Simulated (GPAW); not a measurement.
# Optical spectrum of MgI2, level by level

Settings are changed, step by step, from a base run on MgI2. The cell comes from an older database entry, whose edges can differ from later determinations, mostly by under a per cent.

Calculated with GPAW 26.7.0; DFT, PBE, plane-wave PAW (GPAW data sets), scalar-relativistic, RPA, optical limit.

Report form: the programs' logs are mostly left out.

The database entry behind the starting cell has ideal inner coordinates that were not refined, so it need not match the best structure at ambient conditions.

### 1. Set-up

It takes space group P-3m1 (No. 164, trigonal). The conventional cell has a = 4.140 Å, b = 4.140 Å, c = 6.880 Å, α = 90.00°, β = 90.00°, γ = 120.00°. I has 3 Mg at 2.94 Å nearest. Mg has 6 I at 2.94 Å nearest. Farther neighbours and most contacts between anions are not listed.

### 2. Ground state

The self-consistent density comes first; it also tells whether there is a gap, which decides the occupations and the need for a Drude term.

This step: DFT, PBE, plane-wave PAW (GPAW data sets), scalar-relativistic, ground state (GPAW 26.7.0).

File gs.py:

```python
from ase import Atoms
from ase.dft.bandgap import bandgap
from gpaw import GPAW, PW, FermiDirac

atoms = Atoms(['I', 'I', 'Mg'],
              cell=[[4.140000000019, 0.000000000000, 0.000000000000],
                    [-2.070000000009, 3.585345171684, 0.000000000000],
                    [0.000000000000, 0.000000000000, 6.880000000000]],
              scaled_positions=[[0.666666666667, 0.333333333333, 0.750000000000],
                                [0.333333333333, 0.666666666667, 0.250000000000],
                                [0.000000000000, 0.000000000000, 0.000000000000]],
              pbc=[True, True, True])
atoms.calc = GPAW(mode=PW(500), xc='PBE', kpts={'size': (6, 6, 4), 'gamma': True},
                  occupations=FermiDirac(0.05), maxiter=150, txt='gs.txt')
print('energy (eV)', atoms.get_potential_energy())
print('Fermi level (eV)', atoms.calc.get_fermi_level())
print('valence electrons', atoms.calc.get_number_of_electrons())
print('gap (eV)', bandgap(atoms.calc, output=None)[0])
print('direct gap (eV)', bandgap(atoms.calc, direct=True, output=None)[0])
atoms.calc.write('gs.gpw')
```

The run is started by

```
> OMP_NUM_THREADS=1 python gs.py
```

Elapsed: 14 s, on 1 thread of Arm Neoverse V2, shared host; peak memory 0.17 GiB.

Read-outs, printed or worked out from the files:

```
energy                 : -7.764 eV
Fermi energy           : 4.385 eV
gap on the k-mesh      : 3.508 eV
direct gap on the mesh : 3.656 eV
electrons              : 24
```

There is a gap, 3.51 eV on this mesh (points off the mesh can give less), so no carriers' term is needed.

### 3. Bands for the response

At the fixed density, many empty bands are solved on the mesh of the response, since the spectrum sums over them.

This step: DFT, PBE, plane-wave PAW (GPAW data sets), scalar-relativistic, bands at fixed density (GPAW 26.7.0).

File nscf.py:

```python
from ase.dft.bandgap import bandgap
from gpaw import GPAW, FermiDirac

calc = GPAW('gs.gpw').fixed_density(kpts={'size': (9, 9, 5), 'gamma': True}, nbands=66, convergence={'bands': 60},
                                    occupations=FermiDirac(0.001), txt='nscf.txt')
print('gap (eV)', bandgap(calc, output=None)[0])
print('direct gap (eV)', bandgap(calc, direct=True, output=None)[0])
print('top band over the Fermi level (eV)', min(calc.get_eigenvalues(kpt=k)[59] for k in range(len(calc.get_ibz_k_points()))) - calc.get_fermi_level())
calc.write('full.gpw', mode='all')
```

The run is started by

```
> OMP_NUM_THREADS=1 python nscf.py
```

The job ended after 3.4 min (1 thread; peak memory 0.33 GiB).

Read-outs, printed or worked out from the files:

```
gap on the k-mesh : 3.483 eV
```

### 4. Dielectric function, RPA

Transitions between filled and empty bands, summed over the zone, give the optical response, so mesh, band count and broadening shape it.

The induced potential is part of this response.

This step: DFT, PBE, plane-wave PAW (GPAW data sets), scalar-relativistic, RPA, optical limit (GPAW 26.7.0).

File df.py:

```python
from gpaw.response.df import DielectricFunction

df = DielectricFunction('full.gpw', frequencies={'type': 'nonlinear', 'domega0': 0.03, 'omega2': 8},
                        ecut=60,
                        eta=0.2,
                        nbands=60,
                        txt='df.txt')
for direction in ['x', 'z']:
    df.get_dielectric_function(xc='RPA', direction=direction, filename=f'df_{direction}.csv')
```

The run is started by

```
> OMP_NUM_THREADS=1 python df.py
```

Elapsed: 26 s, on 1 thread; peak memory 0.55 GiB.

This step gave:

| Quantity | Value |
| --- | --- |
| electronic dielectric constant ε∞, mean over x, y and z (by symmetry where fewer were run) | 4.012 |
| main peak of Im epsilon, first axis | 6.475 eV |
| centre of weight of the strongest loss peak in the window | 16.34 eV |

Values under the direct gap are tails of Lorentzian lines. Table of Im ε by photon energy; read off at these points:

```csv
photon energy (eV),E ∥ x,E ∥ z
0.0,0,0
1.0,0.0318,0.0245
2.0,0.0787,0.0600
3.0,0.194,0.145
4.0,1.07,0.775
5.0,4.59,2.39
6.0,5.55,4.46
6.3,6.00,5.42
6.5,6.09,5.35
7.0,5.56,5.07
8.0,5.09,4.55
9.0,2.90,4.69
10.0,2.26,3.24
11.0,1.74,1.94
12.0,1.29,1.13
13.0,1.00,0.925
14.0,0.682,0.822
15.0,0.574,0.667
16.0,0.559,0.493
17.0,0.459,0.471
18.0,0.436,0.373
19.0,0.405,0.390
20.0,0.301,0.316
21.0,0.265,0.262
```

The Im ε (E ∥ x) has its highest peak at 6.49 eV. 

### 5. ALDA kernel

The adiabatic LDA kernel adds short-range exchange and correlation to the response; in crystals it binds no excitons.

This step: DFT, PBE, plane-wave PAW (GPAW data sets), scalar-relativistic, linear-response TDDFT with the ALDA kernel, optical limit (GPAW 26.7.0).

df.py: that of step 4 with these lines changed.

```diff
@@ -8,2 +8,2 @@
 for direction in ['x', 'z']:
-    df.get_dielectric_function(xc='RPA', direction=direction, filename=f'df_{direction}.csv')
+    df.get_dielectric_function(xc='ALDA', direction=direction, filename=f'df_{direction}.csv')
```

The run is started by

```
> OMP_NUM_THREADS=1 python df.py
```

Run time: 35 s. Hardware: 1 thread; peak memory 1.2 GiB.

Numbers from this step:

| Item | Value |
| --- | --- |
| electronic dielectric constant ε∞, mean over x, y and z (by symmetry where fewer were run) | 4.324 |
| main peak of Im epsilon, first axis | 5.607 eV |
| centre of weight of the strongest loss peak in the window | 16.52 eV |

The runs together, line E ∥ x. The Im ε, E ∥ x by photon energy; read off at these points:

```
photon energy (eV)  base run  ALDA kernel
               0.0         0            0
               1.0    0.0318       0.0370
               2.0    0.0787       0.0922
               3.0     0.194        0.230
               4.0      1.07         1.31
               5.0      4.59         5.76
               5.6      5.84         6.90
               6.0      5.55         6.48
               6.5      6.09         6.73
               7.0      5.56         5.99
               8.0      5.09         5.22
               9.0      2.90         2.88
              10.0      2.26         2.25
              11.0      1.74         1.70
              12.0      1.29         1.21
              13.0      1.00        0.956
              14.0     0.682        0.656
              15.0     0.574        0.568
              16.0     0.559        0.539
              17.0     0.459        0.439
              18.0     0.436        0.401
              19.0     0.405        0.380
              20.0     0.301        0.267
              21.0     0.265        0.253
```

ε∞ goes from 4.01 to 4.32, the main peak, at 6.47 eV before, now lies at 5.61 eV (another peak of like height takes the lead) and the centre of weight of the strongest loss peak goes from 16.3 to 16.5 eV, at about the same cost with the bands' step included (this step alone took 35 s, against 26 s).

The Im ε, E ∥ x (base run) has its highest peak at 6.49 eV. 

### 6. What came out

- electronic dielectric constant ε∞, mean over x, y and z (by symmetry where fewer were run) (RPA): 4.01
- main peak of Im epsilon, first axis: 6.47 eV
- centre of weight of the strongest loss peak in the window, first axis: 16.3 eV

ε∞ moves in “ALDA kernel” (+8 %). On the mesh the gap is 3.48 eV and the least direct gap 3.66 eV, so on this mesh the band edges lie at different points. In the base spectrum excitons and phonon-assisted transitions are missing; PBE gaps are as a rule too small, which pulls the onset down and ε∞ up. Spin-orbit coupling is left out although heavy atoms are present. The sum runs over mesh points, so small or evenly spaced maxima can still be ripples of the mesh.

[Machine, clock and banner lines and Python warnings are left out of the logs.]

[Logs are printed without paths, hosts, clocks, repeated set-up lines and the standing remarks that a program may print on its own settings, such as how far it seeks lower states.]

[Hosts, paths, dates, database ids (printed as entryN), source tags and the programs' standing remarks are cut or masked in the printed files.]
